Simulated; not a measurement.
# Angle-resolved view of the (100) face of CsCl-type HfOs (slab Hf2Os3), part 2 of 3

Aim: the bands that angle-resolved photoemission would see on the (100) face of CsCl-type HfOs (slab Hf2Os3), and the vacuum level. Spin–orbit coupling is left out of the bands unless a step names it.

DFT, LDA, plane-wave PAW, default files, scalar-relativistic (the session's first sound run).

So far, work function, upper face (eV): step 3 (relaxation) 4.61.

## Step 4: Bands by layer

The main run: bands along the zone's path, each state's share in the top and middle regions, the DOS and the planar potential.

Input file input.yaml:

```yaml
crystal:
  lattice:
    - [3.239, 0.0, 0.0]
    - [0.0, 3.239, 0.0]
    - [0.0, 0.0, 22.478]
  atoms:
    - { symbol: Os, position: [0.5, 0.5, 0.6295229754] }
    - { symbol: Hf, position: [1.0, 1.0, 0.5719131118] }
    - { symbol: Os, position: [0.5, 0.5, 0.5] }
    - { symbol: Hf, position: [1.0, 1.0, 0.4280868882] }
    - { symbol: Os, position: [0.5, 0.5, 0.3704770246] }
kpoints:
  mp_grid: { grid: [12, 12, 1] }
scf:
  occupations: { method: fermi_dirac, width: 0.05 }
  n_extra_bands: 8
hamiltonian:
  xc: lda
  pseudopotentials: { kind: paw }
output:
  forces: true
  write_potential: true
  volumetric_format: []
  efg: { contact_densities: true }
  dos:
    projected: true
    de: 0.05
    e_range: [-30, 12]
    method: { smearing: { sigma: 0.15, scheme: gaussian } }
  eigenstates:
    kpoints:
      - [0.5, 0.5, 0.0]
      - [0.475, 0.475, 0.0]
      - [0.45, 0.45, 0.0]
      - [0.425, 0.425, 0.0]
      - [0.4, 0.4, 0.0]
      - [0.375, 0.375, 0.0]
      # [... 40 more points ...]
      - [0.5, 0.42857143, 0.0]
      - [0.5, 0.46428571, 0.0]
    e_range: [-8.0, 4.0]
    unfold:
      supercell_matrix: [[1, 0, 0], [0, 1, 0], [0, 0, 1]]
      layers:
        axis: 3
        edges: [0.192525, 0.446065, 0.446165, 0.553834, 0.553934, 0.807474]
```

Command:

```
dft run input.yaml --threads 4 --pin off --max-ram 8192MiB --backend cpu --events-out ev --progress --plain --runs-dir out
```

Numbers of over 12 decimals in the logs are rounded to 6 here.

The log of the run:

```text
[...]
Crystal: 5 atoms, lattice volume = 235.819 Å³
Basis set: ecut = 420 eV, 4675 PW (Γ)
Bands: 58, of which v1, the nominal top of the filled ones, is band 50 counted from 1 (49 counted from 0)
Symmetry: 16 space group operations
[...]
k-points: 28 of 144
[...]
SCF iter   1: F=—  HF=-64306.113779 eV  |F-HF|=—  |Δ(HF+E_count)|=         —  Δρ=7.63e-3  dr2=1.62e-1  ethr=1.77e-3  ⟨swp⟩=7.9  Hψ=6739  notcnv=0  defer=5
[...]
SCF iter   9: F=-64306.079738 eV  HF=-64306.079738 eV  |F-HF|=3.07e-8  |Δ(HF+E_count)|=   2.17e-7  Δρ=2.69e-6  dr2=1.66e-8  ethr=1.00e-10  ⟨swp⟩=17.1  Hψ=14026  notcnv=0
SCF 1 converged in 9 iterations: F = -64306.079738 eV  dr2 = 1.66e-8
[...]
SCF converged after 9 iterations
Free energy (F): -64306.079738 eV
[...]
Internal energy: -64306.043113 eV  (E = F + TS)
E sigma→0 (E₀):  -64306.061426 eV
Entropy (-TS):   -0.036625 eV (-7.325 meV/atom)
Fermi energy:    5.114386 eV
[...]
--- Forces (eV/Å), atoms counted from 1 ---
  atom   1  Os     0.00000000     0.00000000     0.12734359
  atom   2  Hf    -0.00000000     0.00000000    -0.09768803
  atom   3  Os    -0.00000000    -0.00000000     0.00000000
  atom   4  Hf     0.00000000     0.00000000     0.09768803
  atom   5  Os    -0.00000000     0.00000000    -0.12734359
  max |Σ_I F_I| component: 2.73e-26 eV/Å
[...]
atom   1  Os V_zz =   +26.455673   η = 0.0000   by run symmetry: allowed
            electrostatic potential = -15445.438850 V   contact ρ = 10272533.987597 e/Å³
  atom   2  Hf V_zz =   +10.684691   η = 0.0000   by run symmetry: allowed
            electrostatic potential = -14171.306945 V   contact ρ = 7500280.141379 e/Å³
  atom   3  Os V_zz =    -2.759334   η = 0.0000   by run symmetry: allowed
            electrostatic potential = -15444.959586 V   contact ρ = 10272499.057391 e/Å³
  atom   4  Hf V_zz =   +10.684691   η = 0.0000   by run symmetry: allowed
            electrostatic potential = -14171.306945 V   contact ρ = 7500280.141379 e/Å³
  atom   5  Os V_zz =   +26.455673   η = 0.0000   by run symmetry: allowed
            electrostatic potential = -15445.438850 V   contact ρ = 10272533.987597 e/Å³
--- Band table (eV; the first three rows and the last of 28) ---
  k-point 0: bands = [... 46 lower, 4.6514, 4.6514, 4.8235, 4.8235, 4.9383, 4.9618, 5.1500, 6.8605, ... 4 higher]
  k-point 1: bands = [... 46 lower, 4.6140, 4.6334, 4.6510, 4.8237, 4.8610, 5.1763, 5.3596, 7.0351, ... 4 higher]
  k-point 2: bands = [... 46 lower, 4.1316, 4.5410, 4.5722, 4.8086, 4.9433, 5.5045, 5.9225, 7.4330, ... 4 higher]
  k-point 27: bands = [... 46 lower, 4.3419, 5.7222, 5.9482, 6.0071, 6.2963, 6.4757, 6.4929, 6.8468, ... 4 higher]
```

It took 12 s on 4 threads of AMD EPYC 7B13 (Zen 3), shared host; peak memory 0.97 GiB.

This step gave:

* free energy: -64306.0797 eV
* energy at zero smearing: -64306.0614 eV
* smearing term TS: 0.03662 eV
* Fermi energy: 5.114 eV
* share of occupied states in no projected shell: 0.0053 of the occupied states in the window
* DOS at the Fermi level: 4.553 states/eV/cell
* work function, upper face: 4.553 eV
* work function, lower face: 4.553 eV

A(k,E), total over k along the path and E. Zero: Fermi level.

Values in eV⁻¹, 12 rows by 16 columns, each cell a mean:
```
2.6 1.8 2.2 2.1 2.2 2.8 2.6 2.2 2.5 2.8 2.4 1.3 2.1 1.6 1.7 2.6
4.4 2.9 1.8 1.3 1.0 0.3 0.8 0.5 0.8 1.0 2.0 3.5 3.7 3.9 4.6 4.7
3.5 1.9 0.5 1.1 1.4 2.1 0.9 1.6 1.8 1.6 2.5 3.2 2.5 2.9 1.6 3.2
0.9 2.8 2.7 2.0 3.5 5.6 7.7 6.4 4.1 2.9 1.9 0.8 2.4 1.8 2.7 1.2
2.8 3.5 3.1 3.5 3.0 2.4 3.1 2.8 3.0 3.3 3.3 3.2 1.9 2.4 2.9 2.6
4.4 4.6 6.1 5.3 3.7 2.2 0.8 1.6 3.8 4.4 3.3 3.2 3.5 4.6 4.7 4.4
4.0 3.2 3.5 3.7 2.7 2.2 2.1 2.1 1.4 1.4 2.7 3.2 3.5 2.9 2.9 4.1
0.5 1.6 2.3 2.7 3.3 2.4 2.2 2.2 2.8 3.0 2.5 2.9 3.1 3.1 1.8 0.5
1.5 1.4 0.6 0.8 1.0 2.1 2.2 2.2 1.7 1.6 1.9 1.6 2.1 1.5 1.6 1.5
0.7 0.3 0.7 0.7 0.8 0.9 0.4 0.7 1.1 1.1 1.4 1.2 0.3 0.1 0.2 0.7
0.0 0.0 0.0 0.5 0.6 0.3 0.9 0.6 0.3 0.8 0.1 0.1 0.1 0.0 0.0 0.0
0.0 0.0 0.0 0.0 0.5 0.7 0.1 0.4 0.9 0.1 0.0 0.0 0.0 0.0 0.0 0.0
```
Columns: k along the path (Å⁻¹) from 0 to 3.31; rows upwards: E (eV) from -7.7 to 2.65.

A(k,E), top over k along the path and E. Zero: Fermi level.

Ten even steps from '_' (0.01 eV⁻¹) to '@' (4.43 eV⁻¹), each cell a mean:
```
--::..____........::::::::....::--::::::____..::........::--
::........__________..........____..::..::::::......__..::::
==::::::........________________....____..::::::::::::----==
--::..........__....__________....__......::::::--==++==----
::==::______......::::______..::....____::::::..::::____::::
__..++..__________..::==--==::........::............__....__
______++::......::==**%%@@%%**==::::::..____..........::____
....__..==++++++++++--::..::----::::::......::......::__....
....::::......::..............::--::--------......::--::....
**********++::....::..______..::--++++++++++++--..::--++****
::::::--==++++++::..__________..::::..______..--==++==--::::
::::..::....::................::............::--==::::::::::
::::::..::::----::............________..................::::
______........::::--::..........::::::::::::::::::....______
____________..__......::::::::::--::....::::::......________
______________..____............____....______......________
..........______..________________............________......
__________________..__________....__________________________
____________________..........______________________________
____________________________________________________________
____________________________________________________________
____________________________________________________________
```
Columns: k along the path (Å⁻¹) from 0 to 3.31; rows upwards: E (eV) from -7.7 to 2.65.

A(k,E), middle over k along the path and E. Zero: Fermi level.

Values in eV⁻¹, 12 rows by 16 columns, each cell a mean:
```
0.42 0.69 1.27 1.18 1.08 1.15 1.14 0.86 0.97 1.00 0.53 0.23 0.50 0.32 0.27 0.39
1.22 1.03 0.30 0.18 0.12 0.07 0.18 0.11 0.12 0.26 0.90 1.16 1.23 1.23 1.35 1.21
0.99 0.28 0.09 0.16 0.21 0.22 0.16 0.17 0.27 0.48 0.93 1.21 0.75 0.66 0.41 1.00
0.44 0.41 0.43 0.47 0.67 0.93 0.93 1.07 1.04 1.02 0.66 0.27 0.73 0.54 0.85 0.56
0.98 1.23 0.60 0.43 0.72 0.99 1.80 1.20 0.64 0.58 0.50 0.58 0.35 0.54 0.58 0.83
0.63 0.86 1.38 1.43 1.40 1.14 0.46 0.92 1.61 1.23 0.80 0.64 0.65 0.99 1.06 0.65
1.77 1.41 1.62 1.42 0.72 0.63 0.60 0.59 0.30 0.60 1.37 1.59 1.42 0.92 1.20 1.78
0.23 0.87 1.25 1.29 1.28 0.37 0.28 0.31 0.69 0.85 0.46 0.55 0.94 1.63 0.97 0.22
0.87 0.73 0.27 0.25 0.39 1.15 1.18 1.18 0.89 0.66 0.69 0.66 1.11 0.71 0.78 0.87
0.26 0.13 0.32 0.35 0.15 0.15 0.10 0.12 0.21 0.41 0.83 0.74 0.17 0.05 0.10 0.26
0.02 0.02 0.02 0.23 0.31 0.06 0.11 0.09 0.14 0.43 0.04 0.03 0.02 0.02 0.02 0.02
0.01 0.01 0.01 0.02 0.27 0.36 0.05 0.20 0.43 0.04 0.01 0.01 0.01 0.01 0.01 0.01
```
Columns: k along the path (Å⁻¹) from 0 to 3.31; rows upwards: E (eV) from -7.7 to 2.65.

Peaks of A(k,E) at the labelled points: for each region the eleven nearest the zero at most, each over 6 % of that point's highest, and the highest may be left out; weight and spread sum the levels within three half widths or 0.3 eV, so near peaks share levels. Peaks of the spectral function, the first 40 of 94 rows:

```
point  weight on  E (eV)  A (1/eV)  weight near the peak  rms spread of levels (eV)
    M      total   -2.82     5.375                     3                      0.101
    M      total   -2.18     4.734                     1                          0
    M      total    -1.8     10.62                     4                      0.065
    M      total    -1.7     10.57                     4                      0.065
    M      total   -0.78     8.096                     2                          0
    M      total    0.62     4.972                     3                      0.123
    M      total    0.86     7.918                     3                      0.123
    M      total     1.2      5.98                     3                      0.089
    M      total    1.36     9.088                     3                      0.089
    M      total    1.74      8.51                     2                          0
    M      total    2.54     8.085                     2                          0
    M        top   -3.16     2.046                  0.62                      0.063
    M        top   -2.82     2.183                 0.679                      0.097
    M        top   -2.18     1.809                 0.376                          0
    M        top    -1.8     4.823                 1.844                      0.065
    M        top    -1.7     4.871                 1.844                      0.065
    M        top   -0.78     1.785                 0.431                          0
    M        top    0.62     1.899                 0.905                      0.114
    M        top    0.84     2.311                 0.905                      0.114
    M        top    1.36     4.161                 1.134                      0.064
    M        top    1.74     3.805                 0.901                          0
    M        top    2.54     3.352                  0.83                          0
    M     middle   -5.18     1.508                 0.367                          0
    M     middle   -4.52     2.848                 0.705                          0
    M     middle   -3.02     6.563                 1.782                      0.046
    M     middle   -2.18     1.116                 0.249                          0
    M     middle    -1.8     0.973                  0.31                      0.064
    M     middle   -0.78     4.521                 1.136                          0
    M     middle    0.62     1.173                 1.189                      0.106
    M     middle     0.9     4.156                 1.887                      0.184
    M     middle    1.18     3.124                 1.694                       0.15
    M     middle    1.74     0.897                 0.196                          0
    M     middle    2.54     1.378                  0.34                          0
    Γ      total   -3.14      4.32                     1                          0
    Γ      total   -2.82      4.33                     1                          0
    Γ      total    -1.5     8.485                     3                      0.123
    Γ      total   -1.24     4.941                     3                      0.123
    Γ      total   -0.46     10.99                     6                      0.146
    Γ      total   -0.28     12.24                     6                      0.123
    Γ      total   -0.18     11.54                     7                      0.165
```

The DOS has structure finer than the step of the table below, so its rows give means over 1 eV, whole bins alone (the curve runs from -30.0 to 2.83 eV). Peaks (eV: height): total -29.7: 26.3, -10.9: 101; Hf 4f -10.9: 100; Os 5d -3.9: 4.02, -2.4: 6.61, -0.7: 8.34, 0.9: 2.97; Hf 5d -3.9: 1.88, -2.4: 2.22, 1.6: 1.64, 2.5: 3.53; Os 6s -5.2: 0.619, -4.0: 1.02, -1.9: 0.623, 0.9: 0.722.

* holds the states left over by the projection beside any projected weight of its own, shared among the starred shells. Table of DOS by E, zero at the Fermi level; means over each step; 7 of 9 lines; values in states/eV/cell:

```csv
E (eV),total,Hf 4f,Os 5d,Hf 5d,Os 6s,Hf 6s,Os 6p*
-29,1.55,0,0.0122,0.00346,0.00248,0.00134,0.00126
-28,0,0,0,0,0,0,0
-27,0,0,0,0,0,0,0
-26,0,0,0,0,0,0,0
-25,0,0,0,0,0,0,0
-24,0,0,0,0,0,0,0
-23,0,0,0,0,0,0,0
-22,0,0,0,0,0,0,0
-21,0,0,0,0,0,0,0
-20,0,0,0,0,0,0,0
-19,0,0,0,0,0,0,0
-18,0,0,0,0,0,0,0
-17,0,0,0,0,0,0,0
-16,0,0,0,0,0,0,0
-15,0,0,0,0,0,0,0
-14,0,0,0,0,0,0,0
-13,0,0,0,0,0,0,0
-12,0,0,0,0,0,0,0
-11,28.0,27.9,0.0390,0.00583,0.00394,0.00126,0.00250
-10,0.0464,0.0464,5.4e-5,9.2e-6,5.2e-6,1.9e-6,3.8e-6
-9,0,0,0,0,0,0,0
-8,0.141,0,6.1e-4,0.00141,0.0610,0.0760,9.6e-4
-7,0.361,0,0.00935,0.0115,0.155,0.175,0.00356
-6,0.750,3.0e-4,0.0641,0.0811,0.295,0.287,0.00895
-5,2.45,0.00193,0.934,0.673,0.444,0.355,0.0179
-4,5.25,0.00677,2.89,1.35,0.588,0.334,0.0339
-3,5.34,0.00657,3.47,1.42,0.278,0.0688,0.0428
-2,8.48,0.0116,6.14,1.62,0.381,0.117,0.0996
-1,6.78,0.0111,5.54,0.755,0.245,0.0649,0.0849
0,4.19,0.00602,3.20,0.479,0.198,0.115,0.113
1,3.30,7.7e-4,1.90,0.567,0.448,0.0940,0.177
2,4.36,0.00115,1.66,1.88,0.243,0.156,0.252
```

This run's widths, added to any smearing of the DOS itself: Gaussian 0.1 eV, Lorentzian 0.05 eV plus 0.05 an eV of depth. Table of intensity by binding energy, zero at the Fermi level; values in % of the maximum within 13 eV:

| binding energy (eV) | 21.2 eV | 40.8 eV | 400 eV | 1486.7 eV | 5950 eV |
| --- | --- | --- | --- | --- | --- |
| 0 | 25.6 | 24.3 | 0.356 | 2.27 | 14.9 |
| 2 | 88.0 | 79.8 | 1.03 | 7.35 | 48.5 |
| 4 | 52.9 | 42.4 | 0.754 | 4.38 | 29.2 |
| 6 | 3.40 | 2.50 | 0.475 | 0.753 | 3.68 |
| 8 | 0.464 | 0.565 | 1.21 | 1.27 | 1.96 |
| 10 | - | 1.84 | 12.4 | 12.4 | 12.6 |
| 12 | - | 1.16 | 7.56 | 7.58 | 7.80 |
| 14 | - | 0.282 | 1.02 | 1.03 | 1.30 |
| 16 | - | 0.208 | 0.382 | 0.404 | 0.729 |
| 18 | - | 0.216 | 0.201 | 0.229 | 0.659 |
| 20 | - | 0.270 | 0.127 | 0.166 | 0.778 |
| 22 | - | 0.393 | 0.0918 | 0.152 | 1.11 |
| 24 | - | 0.681 | 0.0784 | 0.185 | 1.91 |
| 26 | - | 1.55 | 0.0913 | 0.338 | 4.34 |
| 28 | - | 6.40 | 0.233 | 1.26 | 17.9 |

Maxima picked by a test of local sharpness, so broad peaks and shoulders can be missing; peaks within 0.45 eV of a curve's cut are left out. Valence peaks, by row:

| photon energy (eV) | binding energy (eV) | height (% of the maximum within 13 eV) | main shell | its share (%) |
| --- | --- | --- | --- | --- |
| 21.2 | 3.8 | 60.04 | Os 5d | 66.36 |
| 21.2 | 2.3 | 95.19 | Os 5d | 74.02 |
| 21.2 | 1.75 | 91.34 | Os 5d | 79.92 |
| 21.2 | 0.65 | 100 | Os 5d | 90.39 |
| 40.8 | 10.85 | 13.36 | Hf 4f | 94.98 |
| 40.8 | 3.8 | 48.55 | Os 5d | 83.33 |
| 40.8 | 2.3 | 83.65 | Os 5d | 88.19 |
| 40.8 | 1.7 | 84.28 | Os 5d | 91.34 |
| 40.8 | 0.65 | 100 | Os 5d | 96.16 |
| 400 | 10.85 | 100 | Hf 4f | 99.99 |
| 1487 | 10.85 | 100 | Hf 4f | 99.93 |
| 1487 | 3.8 | 4.906 | Os 5d | 73.84 |
| 1487 | 0.65 | 8.775 | Os 5d | 92.79 |
| 5950 | 10.85 | 100 | Hf 4f | 99.43 |
| 5950 | 3.8 | 32.58 | Os 5d | 74.21 |
| 5950 | 2.3 | 50.04 | Os 5d | 84.8 |
| 5950 | 1.75 | 50.71 | Os 5d | 86.53 |
| 5950 | 0.65 | 57.98 | Os 5d | 93.49 |

From the Fermi level. Table of planar mean, electrostatic potential by z:

z (Å), planar mean, electrostatic potential (eV) and a bar from the least value:
```
        0        4.6 ##############################
        1        4.6 ##############################
        2        4.6 ##############################
        3        4.6 ##############################
        4        4.6 ##############################
        5        4.5 ##############################
        6        4.4 ##############################
        7        3.2 ############################
        8       -9.5 ######
        9      -12.1 ##
       10       -9.5 ######
       11      -11.6 ##
       12       -7.6 #########
       13      -11.0 ###
       14      -13.0 
       15       -0.8 #####################
       16        4.2 #############################
       17        4.5 ##############################
       18        4.6 ##############################
       19        4.6 ##############################
       20        4.6 ##############################
       21        4.6 ##############################
       22        4.6 ##############################
```

Shapes are the site's partial DOS without matrix elements, which overweights lines from ligand s bands. Intensity against emission energy less the core level's binding energy, zero at the Fermi level; read off at these points; values in % of the unpolarised maximum:

```csv
emission energy less the core level's binding energy (eV),Os L-beta5,Hf L-beta5
-29.0,1.60,1.71
-28.0,1.62,1.69
-27.0,1.63,1.66
-26.0,1.67,1.68
-25.0,1.75,1.74
-24.0,1.86,1.84
-23.0,2.00,1.98
-22.0,2.18,2.15
-21.0,2.40,2.37
-20.0,2.65,2.63
-19.0,2.96,2.95
-18.0,3.34,3.34
-17.0,3.79,3.81
-16.0,4.35,4.41
-15.0,5.05,5.15
-14.0,5.93,6.11
-13.0,7.07,7.37
-12.0,8.56,9.05
-11.0,10.5,11.3
-10.0,13.2,14.6
-9.0,16.9,19.3
-8.0,22.5,26.5
-7.0,30.7,37.5
-6.0,42.8,53.5
-5.0,58.9,73.0
-4.0,77.0,90.8
-3.0,92.6,99.7
-2.8,94.9,100.0
-2.0,99.9,95.6
-1.9,100.0,94.4
-1.0,94.3,79.9
0.0,77.0,59.7
1.0,56.2,41.8
```

Window up to 2.8 eV. Shell moments, by row:

```
element  shell  occupied states an atom  centre of occupied part (eV)  rms width of occupied part (eV)  centre up to the window's top (eV)  rms width up to the window's top (eV)
     Os     6s                   0.8636                        -4.682                            4.837                              -3.126                                  4.928
     Os    6p*                   0.1169                        -3.364                            5.733                            -0.04234                                  4.212
     Os     5d                    7.071                        -2.267                            2.371                              -1.553                                  2.585
     Hf     6s                   0.7757                        -4.943                             3.19                              -3.747                                  3.839
     Hf     5p                    5.763                        -29.69                            0.154                              -29.69                                  0.154
     Hf    6p*                    0.191                        -2.499                            1.722                             -0.2633                                   2.49
     Hf     5d                    3.106                        -3.045                            2.564                              -1.127                                  3.206
     Hf     4f                    13.99                        -10.86                           0.3614                              -10.86                                 0.3914
```

The spectra weight each projected shell by its atomic cross section (Dirac–Hartree–Slater) and angular factor, for linear light with the analyser at 30° from the polarisation. Broadening, on top of any smearing of the DOS itself: a Gaussian of 0.1 eV and a Lorentzian of 0.05 eV plus 0.05 times the binding energy (full widths), Fermi edge at 300 K. Each atom is damped by exp[−depth/(λ cos θ)], θ = 30° from the normal, λ from the universal curve. Curves are cut 10 eV under the photon energy, above any shell that the free atom's threshold puts out of reach, or at the lower edge of the window: 9.8 eV at 21.2 eV, 30 eV at 40.8 eV, 30 eV at 400 eV, 30 eV at 1486.7 eV and 30 eV at 5950 eV. A star in tables and legends marks shells that hold the states left over by the projection (0.5 % of the filled ones), a stand-in for orbitals that the files don't project on. Dipole terms alone, which is rough above 3 keV; no background, satellites or final-state effects.

How the area divides among the shells (%):

```
shell  21.2 eV  40.8 eV  400 eV  1486.7 eV  5950 eV
Os 6s      0.1      0.0     0.1        0.3      1.9
Os 5d     75.6     72.5     2.4       16.1     34.5
Hf 5p      0.0     14.8     1.5        7.3     34.4
Hf 5d     24.1      8.9     0.4        2.5      4.6
Hf 4f      0.0      3.7    95.5       73.6     23.5
```

Cross sections used, in Mb an electron:

```csv
shell,21.2 eV,40.8 eV,400 eV,1486.7 eV,5950 eV
Os 6s,0.054,0.014,0.0020,2.8e-4,2.5e-5
Os 5d,4.8,2.5,0.0085,0.0019,6.8e-5
Hf 5p,-,1.2,0.013,0.0023,1.7e-4
Hf 5d,4.4,1.1,0.0050,1.0e-3,3.1e-5
Hf 4f,-,0.078,0.22,0.0073,4.2e-5
```

[end of part 2 of 3]

[Logs are printed without paths, hosts, clocks, repeated set-up lines and the standing remarks that a program may print on its own settings, such as how far it seeks lower states.]

[Hosts, paths, dates, database ids (printed as entryN), source tags and the programs' standing remarks are cut or masked in the printed files.]

[Maps of the electrostatic potential energy from the program leave out the sawtooth potential of an applied field or a dipole correction, so their vacuum need not be flat; work functions include it.]
